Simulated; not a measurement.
# Pulling apart: 4,4'-bipyridine, between Au (111) faces with adatoms

When does the contact break, and what does it conduct before?

The experiment to be reproduced. Break junctions of 4,4'-bipyridine on gold show two conductance states, at 1.6 × 10⁻⁴ and 6 × 10⁻⁴ G0 (Quek et al., Nat. Nanotechnol. (2009), arXiv:0901.1139).

Main program and level: unnamed code; DFT PBE, plane waves, PAW; relaxation of a junction, electrodes held but for their tips, in the first sound run; inputs show where later runs differ.

### Step 1. Set-up

The cell holds 67 atoms: 47 Au, 2 N, 10 C and 8 H. Cell: a = 8.825 Å, b = 8.825 Å, c = 24.412 Å, α = 90.0°, β = 90.0°, γ = 60.0°. Regions: lower lead, 28 atoms (28 Au); bridge, 20 atoms (2 N, 10 C and 8 H); upper lead, 19 atoms (19 Au). The structure is stacked along c, and the current runs across the ab planes.

### Step 2. Relaxing the junction, displacement -1.2 Å

The bridge and the electrodes' tips relax, while 45 atoms stay at the lead's spacing, so that the ends still repeat as a lead. The trace starts at a displacement of -1.2 Å from the geometry as built.

File input.yaml:

```yaml
crystal:
  lattice:
    - [8.8246926292, 0.0, 0.0]
    - [4.4123463146, 7.6424079975, 0.0]
    - [0.0, 0.0, 24.412271734]
  atoms:
    - { symbol: Au, position: [0.833333333, 0.833333333, 0.0] }
    - { symbol: Au, position: [0.833333333, 0.166666667, 0.0] }
    - { symbol: Au, position: [0.833333333, 0.5, 0.0] }
    - { symbol: Au, position: [0.166666667, 0.833333333, 0.0] }
    - { symbol: Au, position: [0.166666667, 0.166666667, 0.0] }
    - { symbol: Au, position: [0.166666667, 0.5, 0.0] }
    - { symbol: Au, position: [0.5, 0.833333333, 0.0] }
    - { symbol: Au, position: [0.5, 0.166666667, 0.0] }
    - { symbol: Au, position: [0.5, 0.5, 0.0] }
    - { symbol: Au, position: [0.944444444, 0.944444444, 0.098384008] }
    - { symbol: Au, position: [0.944444444, 0.277777778, 0.098384008] }
    - { symbol: Au, position: [0.944444444, 0.611111111, 0.098384008] }
    - { symbol: Au, position: [0.277777778, 0.944444444, 0.098384008] }
    - { symbol: Au, position: [0.277777778, 0.277777778, 0.098384008] }
    - { symbol: Au, position: [0.277777778, 0.611111111, 0.098384008] }
    - { symbol: Au, position: [0.611111111, 0.944444444, 0.098384008] }
    - { symbol: Au, position: [0.611111111, 0.277777778, 0.098384008] }
    - { symbol: Au, position: [0.611111111, 0.611111111, 0.098384008] }
    - { symbol: Au, position: [0.055555556, 0.055555556, 0.196768014] }
    - { symbol: Au, position: [0.055555556, 0.388888889, 0.196768014] }
    - { symbol: Au, position: [0.055555556, 0.722222222, 0.196768014] }
    - { symbol: Au, position: [0.388888889, 0.055555556, 0.196768014] }
    - { symbol: Au, position: [0.388888889, 0.388888889, 0.196768014] }
    - { symbol: Au, position: [0.388888889, 0.722222222, 0.196768014] }
    - { symbol: Au, position: [0.722222222, 0.055555556, 0.196768014] }
    - { symbol: Au, position: [0.722222222, 0.388888889, 0.196768014] }
    - { symbol: Au, position: [0.722222222, 0.722222222, 0.196768014] }
    - { symbol: Au, position: [0.5, 0.5, 0.271879939] }
    - { symbol: "N", position: [0.500000661, 0.499997952, 0.362608899] }
    - { symbol: C, position: [0.350070824, 0.56862764, 0.391647295] }
    - { symbol: C, position: [0.343456455, 0.571436543, 0.448401093] }
    - { symbol: C, position: [0.500001497, 0.499995894, 0.478074537] }
    - { symbol: C, position: [0.656546092, 0.428555989, 0.448400875] }
    - { symbol: C, position: [0.649930785, 0.431367015, 0.391647086] }
    - { symbol: C, position: [0.500001848, 0.499995996, 0.538310667] }
    - { symbol: C, position: [0.585106346, 0.571436611, 0.56798407] }
    - { symbol: C, position: [0.581300989, 0.568627721, 0.624737867] }
    - { symbol: "N", position: [0.500001045, 0.499997989, 0.653776303] }
    - { symbol: C, position: [0.418701791, 0.431366989, 0.62473816] }
    - { symbol: C, position: [0.414897217, 0.428556084, 0.567984372] }
    - { symbol: H, position: [0.231054721, 0.62353869, 0.367374023] }
    - { symbol: H, position: [0.21757933, 0.630255364, 0.468926967] }
    - { symbol: H, position: [0.782423514, 0.36973672, 0.468926519] }
    - { symbol: H, position: [0.768946576, 0.376457217, 0.367373612] }
    - { symbol: H, position: [0.652164829, 0.630255221, 0.547458226] }
    - { symbol: H, position: [0.645406145, 0.623538714, 0.649011115] }
    - { symbol: H, position: [0.354596138, 0.376457025, 0.649011711] }
    - { symbol: H, position: [0.347839007, 0.369736769, 0.547458775] }
    - { symbol: Au, position: [0.5, 0.5, 0.728120061] }
    - { symbol: Au, position: [0.277777778, 0.277777778, 0.803231986] }
    - { symbol: Au, position: [0.277777778, 0.611111111, 0.803231986] }
    - { symbol: Au, position: [0.277777778, 0.944444444, 0.803231986] }
    - { symbol: Au, position: [0.611111111, 0.277777778, 0.803231986] }
    - { symbol: Au, position: [0.611111111, 0.611111111, 0.803231986] }
    - { symbol: Au, position: [0.611111111, 0.944444444, 0.803231986] }
    - { symbol: Au, position: [0.944444444, 0.277777778, 0.803231986] }
    - { symbol: Au, position: [0.944444444, 0.611111111, 0.803231986] }
    - { symbol: Au, position: [0.944444444, 0.944444444, 0.803231986] }
    - { symbol: Au, position: [0.388888889, 0.388888889, 0.901615992] }
    - { symbol: Au, position: [0.388888889, 0.722222222, 0.901615992] }
    - { symbol: Au, position: [0.388888889, 0.055555556, 0.901615992] }
    - { symbol: Au, position: [0.722222222, 0.388888889, 0.901615992] }
    - { symbol: Au, position: [0.722222222, 0.722222222, 0.901615992] }
    - { symbol: Au, position: [0.722222222, 0.055555556, 0.901615992] }
    - { symbol: Au, position: [0.055555556, 0.388888889, 0.901615992] }
    - { symbol: Au, position: [0.055555556, 0.722222222, 0.901615992] }
    - { symbol: Au, position: [0.055555556, 0.055555556, 0.901615992] }
kpoints:
  mp_grid: { grid: [2, 2, 1] }
scf:
  occupations: { method: fermi_dirac, width: 0.1 }
hamiltonian:
  xc: pbe
relax:
  constraints:
    - { sites: [0, 1, 2, 3, 4, 5, 6, 7, 8, 9, 10, 11, 12, 13, 14, 15, 16, 17, 18, 19, 20, 21, 22, 23, 24, 25, 26, 49, 50, 51, 52, 53, 54, 55, 56, 57, 58, 59, 60, 61, 62, 63, 64, 65, 66] }
  f_tol: 0.05
  max_steps: 45
```

On the command line:

```bash
> dft run input.yaml --threads 16 --pin off --max-ram 61440MiB --backend cuda --events-out ev --progress --plain --runs-dir out --max-vram 78GiB
```

Numbers of over 12 decimals in the logs are rounded to 6 here.

Log:

```text
Engine: dft, aarch64-unknown-linux-gnu
Pseudopotentials: kind: paw
Pseudopotential: Au, paw, valence charge 19, recommended cutoff 420 eV (normal), Au.paw
Pseudopotential: N, paw, valence charge 5, recommended cutoff 420 eV (normal), N.paw
Pseudopotential: C, paw, valence charge 4, recommended cutoff 420 eV (normal), C.paw
Pseudopotential: H, paw, valence charge 1, recommended cutoff 420 eV (normal), H.paw
Functional definition: PBE
  parameter kappa = 0.804
  parameter beta = 0.066725
  exchange = pbe_x(kappa = kappa, mu = beta*pi^2/3)
  correlation = pbe_c(beta = beta)
[...]
Crystal: 67 atoms, lattice volume = 1646.410 Å³
Basis set: ecut = 420 eV, 32151 PW (Γ), exchange–correlation on 120×120×360 points (8 copies of the dense FFT grid, shifted against one another)
Bands: 571, of which v1, the nominal top of the filled ones, is band 476 counted from 1 (475 counted from 0)
Symmetry: 1 space group operations
Space group: P1 (ITA 1), of the structure as read, at distance tolerance 1.2e-4 Å
k-points: 4
Non-local potential: Au, projectors of the file, l = 0: 3, l = 1: 2, l = 2: 2, l = 3: 1
Non-local potential: N, projectors of the file, l = 0: 2, l = 1: 2, l = 2: 1
Non-local potential: C, projectors of the file, l = 0: 2, l = 1: 2, l = 2: 1
Non-local potential: H, projectors of the file, l = 0: 2, l = 1: 1
PAW form: soft (Blöchl's): semilocal exchange-correlation on the pseudo side does not see the compensation charge
PAW one-centre angular grid: Au, 590 points (default); XC on 64 Gauss nodes
PAW one-centre angular grid: N, 110 points (default); XC on 64 Gauss nodes
PAW one-centre angular grid: C, 110 points (default); XC on 64 Gauss nodes
PAW one-centre angular grid: H, 110 points (default); XC on 64 Gauss nodes
Initial density: superposition of atomic densities (neutral atoms: chi_scale 0, normalization atom), corrected by the library's trained network
Initial wavefunctions: pseudopotential atomic-orbital guess
[...]
Functional: x = pbe(κ = 0.804, μ = 0.219515), c = pbe(β = 0.066725)
SCF iter   1: F=—  HF=-621412.504561 eV  |F-HF|=—  |Δ(HF+E_count)|=         —  Δρ=4.05e-3  dr2=2.51e0  ethr=1.77e-3  ⟨swp⟩=6.0  Hψ=8606  notcnv=0  defer=51
preconditioner: auto → LDOS  [metal: Δε(μ)=0.037 eV  Ē_g=9.040 eV  σ=0.100 eV  W_gap=0.09  n_scr=438 (ndim 8)  ℏωp=21.9 eV  f_vac=0.376  D(μ)=35.54/eV (n_scr^D=212)  β→1.0]
SCF iter   2: F=—  HF=-621412.504500 eV  |F-HF|=—  |Δ(HF+E_count)|=   6.07e-5  Δρ=7.09e-3  dr2=6.81e0  ethr=2.64e-4  ⟨swp⟩=2.0  Hψ=3879  notcnv=0  defer=264  recentre
[...]
SCF iter   9: F=-621412.096311 eV  HF=-621412.096331 eV  |F-HF|=1.91e-5  |Δ(HF+E_count)|=   6.12e-6  Δρ=1.31e-5  dr2=2.01e-5  ethr=6.57e-9  ⟨swp⟩=2.0  Hψ=6309  notcnv=0
SCF 1 converged in 9 iterations: F = -621412.096311 eV  dr2 = 2.01e-5
  greatest PAW one-centre occupation: 1.000 electrons in one spin orbital (limit 2), on the Au atom at site 4 (counted from 0), in its partial waves of l = 0
relax step   1: F+E_penalty+E_count = -621412.09631143 eV  Δ(F+E_penalty+E_count) = +0.000e0 eV  max|allowed force component| = 5.895e0 eV/Å  Δτ_max = 0.0000 Å  (9 SCF iters, dr2 threshold 6.25e-5 eV, accepted)
[...]
preconditioner: auto → LDOS  [metal: Δε(μ)=0.038 eV  Ē_g=8.886 eV  σ=0.100 eV  W_gap=0.09  n_scr=438 (ndim 8)  ℏωp=21.9 eV  f_vac=0.375  D(μ)=34.97/eV (n_scr^D=212)  β→1.0]
[...]
SCF 2 converged in 6 iterations: F = -621413.104344 eV  dr2 = 1.85e-5
relax step   2: F+E_penalty+E_count = -621413.10434425 eV  Δ(F+E_penalty+E_count) = -1.008e0 eV  max|allowed force component| = 2.723e0 eV/Å  Δτ_max = 0.1973 Å  (6 SCF iters, dr2 threshold 1.00e-4 eV, accepted)
[...]
SCF 3 converged in 6 iterations: F = -621413.498144 eV  dr2 = 8.12e-5
relax step   3: F+E_penalty+E_count = -621413.49814414 eV  Δ(F+E_penalty+E_count) = -3.938e-1 eV  max|allowed force component| = 4.170e-1 eV/Å  Δτ_max = 0.1946 Å  (6 SCF iters, dr2 threshold 1.00e-4 eV, accepted)
[...]
relax step   4: F+E_penalty+E_count = -621413.54270100 eV  Δ(F+E_penalty+E_count) = -4.456e-2 eV  max|allowed force component| = 1.728e-1 eV/Å  Δτ_max = 0.1069 Å  (6 SCF iters, dr2 threshold 1.09e-5 eV, accepted)
[...]
relax step   9: F+E_penalty+E_count = -621413.67144244 eV  Δ(F+E_penalty+E_count) = -5.403e-2 eV  max|allowed force component| = 2.727e-1 eV/Å  Δτ_max = 0.1995 Å  (6 SCF iters, dr2 threshold 4.68e-5 eV, accepted)
[...]
relax step  14: F+E_penalty+E_count = -621413.93065589 eV  Δ(F+E_penalty+E_count) = -4.580e-2 eV  max|allowed force component| = 9.337e-2 eV/Å  Δτ_max = 0.1945 Å  (6 SCF iters, dr2 threshold 1.59e-5 eV, accepted)
[...]
relax step  19: F+E_penalty+E_count = -621414.06071326 eV  Δ(F+E_penalty+E_count) = -1.912e-2 eV  max|allowed force component| = 2.301e-1 eV/Å  Δτ_max = 0.1929 Å  (6 SCF iters, dr2 threshold 2.74e-6 eV, accepted)
[...]
relax step  24: F+E_penalty+E_count = -621414.15180098 eV  Δ(F+E_penalty+E_count) = -1.452e-2 eV  max|allowed force component| = 1.471e-1 eV/Å  Δτ_max = 0.1944 Å  (6 SCF iters, dr2 threshold 1.31e-5 eV, accepted)
[...]
SCF 27 converged in 5 iterations: F = -621414.170879 eV  dr2 = 3.25e-6
[...]
relax step  29: F+E_penalty+E_count = -621414.17394320 eV  Δ(F+E_penalty+E_count) = -5.075e-4 eV  max|allowed force component| = 2.528e-2 eV/Å  Δτ_max = 0.0371 Å  (7 SCF iters, accepted)
[...]
- { symbol: Au, position: [0.166667, 0.500000, 0.0] }
    - { symbol: Au, position: [0.500000, 0.833333, 0.0] }
    - { symbol: Au, position: [0.500000, 0.166667, 0.0] }
    - { symbol: Au, position: [0.500000, 0.500000, 0.0] }
    - { symbol: Au, position: [0.944444444, 0.944444, 0.098384008] }
    - { symbol: Au, position: [0.944444, 0.277777778, 0.098384008] }
    - { symbol: Au, position: [0.944444, 0.611111111, 0.098384008] }
    - { symbol: Au, position: [0.277778, 0.944444, 0.098384008] }
    - { symbol: Au, position: [0.277778, 0.277777778, 0.098384008] }
    - { symbol: Au, position: [0.277778, 0.611111111, 0.098384008] }
    - { symbol: Au, position: [0.611111, 0.944444, 0.098384008] }
    - { symbol: Au, position: [0.611111, 0.277777778, 0.098384008] }
    - { symbol: Au, position: [0.611111111, 0.611111111, 0.098384008] }
    - { symbol: Au, position: [0.055555556, 0.055556, 0.196768] }
    - { symbol: Au, position: [0.055556, 0.388889, 0.196768] }
    - { symbol: Au, position: [0.055556, 0.722222222, 0.196768] }
    - { symbol: Au, position: [0.388889, 0.055556, 0.196768] }
    - { symbol: Au, position: [0.388889, 0.388889, 0.196768] }
    - { symbol: Au, position: [0.388889, 0.722222222, 0.196768] }
    - { symbol: Au, position: [0.722222222, 0.055556, 0.196768] }
    - { symbol: Au, position: [0.722222, 0.388889, 0.196768] }
    - { symbol: Au, position: [0.722222, 0.722222222, 0.196768] }
    - { symbol: Au, position: [0.489448, 0.495937, 0.283697] }
    - { symbol: N, position: [0.494393, 0.613289, 0.359167] }
    - { symbol: C, position: [0.340450, 0.729856, 0.382382] }
    - { symbol: C, position: [0.326279, 0.770187, 0.437441] }
    - { symbol: C, position: [0.475996, 0.689026, 0.471001] }
    - { symbol: C, position: [0.637518, 0.582318, 0.444933] }
    - { symbol: C, position: [0.641374, 0.546501, 0.389733] }
    - { symbol: C, position: [0.465122, 0.694295, 0.530538] }
    - { symbol: C, position: [0.608306, 0.662279, 0.563919] }
    - { symbol: C, position: [0.605020, 0.628954, 0.619016] }
    - { symbol: N, position: [0.467689, 0.626193, 0.642495] }
    - { symbol: C, position: [0.322774, 0.673659, 0.612180] }
    - { symbol: C, position: [0.316274, 0.709473, 0.556893] }
    - { symbol: H, position: [0.227062, 0.786766, 0.355274] }
    - { symbol: H, position: [0.198527, 0.862355, 0.454324] }
    - { symbol: H, position: [0.758725, 0.517465, 0.468326] }
    - { symbol: H, position: [0.763092, 0.458851, 0.368623] }
    - { symbol: H, position: [0.723419, 0.659897, 0.546795] }
    - { symbol: H, position: [0.714626, 0.599912, 0.646043] }
    - { symbol: H, position: [0.213108, 0.676103, 0.633516] }
    - { symbol: H, position: [0.199848, 0.737174, 0.533681] }
    - { symbol: Au, position: [0.509431, 0.483579, 0.716528] }
    - { symbol: Au, position: [0.277778, 0.277777778, 0.803231986] }
    - { symbol: Au, position: [0.277778, 0.611111111, 0.803231986] }
    - { symbol: Au, position: [0.277778, 0.944444, 0.803231986] }
    - { symbol: Au, position: [0.611111, 0.277777778, 0.803231986] }
    - { symbol: Au, position: [0.611111111, 0.611111111, 0.803231986] }
    - { symbol: Au, position: [0.611111, 0.944444, 0.803231986] }
    - { symbol: Au, position: [0.944444, 0.277777778, 0.803231986] }
    - { symbol: Au, position: [0.944444, 0.611111111, 0.803231986] }
    - { symbol: Au, position: [0.944444444, 0.944444, 0.803231986] }
    - { symbol: Au, position: [0.388889, 0.388889, 0.901615992] }
    - { symbol: Au, position: [0.388889, 0.722222222, 0.901615992] }
    - { symbol: Au, position: [0.388889, 0.055556, 0.901615992] }
    - { symbol: Au, position: [0.722222, 0.388889, 0.901615992] }
    - { symbol: Au, position: [0.722222, 0.722222222, 0.901615992] }
    - { symbol: Au, position: [0.722222222, 0.055556, 0.901615992] }
    - { symbol: Au, position: [0.055556, 0.388889, 0.901615992] }
    - { symbol: Au, position: [0.055556, 0.722222222, 0.901615992] }
    - { symbol: Au, position: [0.055555556, 0.055556, 0.901615992] }
```

Run time: 39 s. Hardware: 1 × NVIDIA GB200 with 16 threads of Arm Neoverse V2, shared host; peak memory 1.7 GiB; 1.9 min of CPU time.

This run has no spin polarisation although its electron count is odd.

Step by step (22 of 29):

| step | energy less that of the first step (eV) | largest force component (eV/Å) |
| --- | --- | --- |
| 1 | 0.0000 | 5.8949 |
| 2 | -1.0080 | 2.7230 |
| 4 | -1.4464 | 0.1728 |
| 5 | -1.4609 | 0.0860 |
| 6 | -1.4668 | 0.0716 |
| 8 | -1.5211 | 0.2164 |
| 9 | -1.5751 | 0.2727 |
| 10 | -1.6392 | 0.2857 |
| 12 | -1.7420 | 0.2524 |
| 13 | -1.7885 | 0.1784 |
| 14 | -1.8343 | 0.0934 |
| 16 | -1.8970 | 0.4399 |
| 17 | -1.9266 | 0.1344 |
| 18 | -1.9453 | 0.1712 |
| 20 | -1.9846 | 0.2473 |
| 21 | -2.0035 | 0.2116 |
| 22 | -2.0244 | 0.1816 |
| 24 | -2.0555 | 0.1471 |
| 25 | -2.0655 | 0.1287 |
| 26 | -2.0712 | 0.1417 |
| 28 | -2.0771 | 0.0518 |
| 29 | -2.0776 | 0.0253 |

The atoms that moved most (Å):

| atom | dx | dy | dz | length |
| --- | --- | --- | --- | --- |
| H48 | 0.315 | 2.808 | -0.336 | 2.846 |
| H47 | 0.074 | 2.290 | -0.378 | 2.322 |
| C40 | 0.369 | 2.147 | -0.271 | 2.195 |
| H42 | 0.856 | 1.774 | -0.357 | 2.002 |
| C39 | 0.223 | 1.852 | -0.307 | 1.890 |
| C31 | 0.725 | 1.519 | -0.268 | 1.704 |
| C35 | 0.550 | 1.485 | -0.190 | 1.595 |
| C32 | 0.622 | 1.445 | -0.173 | 1.582 |

This step gave:

```yaml
energy_at_zero_smearing: -621413.6539 eV
```

The largest force component on a free atom ends at 0.025 eV/Å, under the limit of 0.05. 

(Part 1 of 6 ends here.)

[Logs are printed without paths, hosts, clocks, repeated set-up lines and the standing remarks that a program may print on its own settings, such as how far it seeks lower states.]

[Hosts, paths, dates, database ids (printed as entryN), source tags and the programs' standing remarks are cut or masked in the printed files.]
